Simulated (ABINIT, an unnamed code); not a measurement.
In doubt: a PseudoDojo file used here is known to give poor structures and forces, which bears on pressures, cells, forces and phonons.

Two runs on GaCuSe2 (I-42d).

```
Ga Cu Se
1.0
    -2.80955    2.80955    5.51300
     2.80955   -2.80955    5.51300
     2.80955    2.80955   -5.51300
Ga Cu Se
2 2 4
Direct
  0.50000 0.50000 0.00000
  0.25000 0.75000 0.50000
  0.00000 0.00000 0.00000
  0.75000 0.25000 0.50000
  0.37500 0.37562 0.50062
  0.62438 0.12500 0.99938
  0.87500 0.87438 0.49938
  0.12562 0.62500 0.00062
```

The cell and positions come from the Crystallography Open Database and are kept as given unless a step says otherwise.

The first (ABINIT, G0W0 on PBE, norm-conserving files, 2×2×2 mesh, 203 bands, screening to 114.3 eV, Godby-Needs plasmon pole) moved the gap on the mesh from 0.22 eV to 0.60 eV.

Q: What gap does the second give (unnamed code, G0W0 on PBE, norm-conserving files, 2×2×2 mesh, 203 bands, screening to 114.29 eV, Godby-Needs plasmon pole)?

0.56 eV, that is −0.04 eV from the first. The unnamed code solves the quasiparticle equation, where the first program linearises it; linearised, the unnamed code gives 0.559 eV. The starting gaps are 0.224 eV and 0.210 eV, so the corrections differ by −0.026 eV. No run here separates the causes.

In the G0W0 run levels were corrected at 1 k point alone, so a gap called «on the mesh» is the least over those, and an edge elsewhere would be missed.

The 2×2×2 mesh is coarse for this cell (its supercell is 14 Å along the shortest edge). The RPA ε∞ on it, from the PBE start, is 317.49 and 1211.12; such meshes misread the long-range screening, most where the gap is narrow.

Measured cost of this study's runs, whether or not they are used above (PBE, GaCuSe2, 8 atoms), on shared hosts:

| program | run | k-mesh | cutoff | bands | empty bands | screening cutoff | frequencies | hardware | wall time |
| --- | --- | --- | --- | --- | --- | --- | --- | --- | --- |
| unnamed code | G0W0 | 2×2×2 | 1360.6 eV | – | 115 | 114.3 eV | plasmon pole | 16 threads of Arm Neoverse V1 | 21 s |

Each time is that of one step. Some steps read the files of earlier runs, which need not all be listed here.

[Paths, hosts, dates, memory and timing lines, banners, echoed tables and standing remarks are left out of the program output.]

[Logs are printed without paths, hosts, clocks, repeated set-up lines and the standing remarks that a program may print on its own settings, such as how far it seeks lower states.]

[Runs of the session that timed out or met a known fault of the program may be left out.]

[Hosts, paths, dates, database ids (printed as entryN), source tags and the programs' standing remarks are cut or masked in the printed files.]

[G0W0 gaps are taken among the corrected bands and points alone; a level outside them can change the order at an edge.]

[Where the unnamed code stands beside ABINIT at settings called matched, ABINIT's density can come from a denser mesh and the files from another edition; pairs whose starting gaps differed by over 0.03 eV were left out, so agreement reads better than it is.]
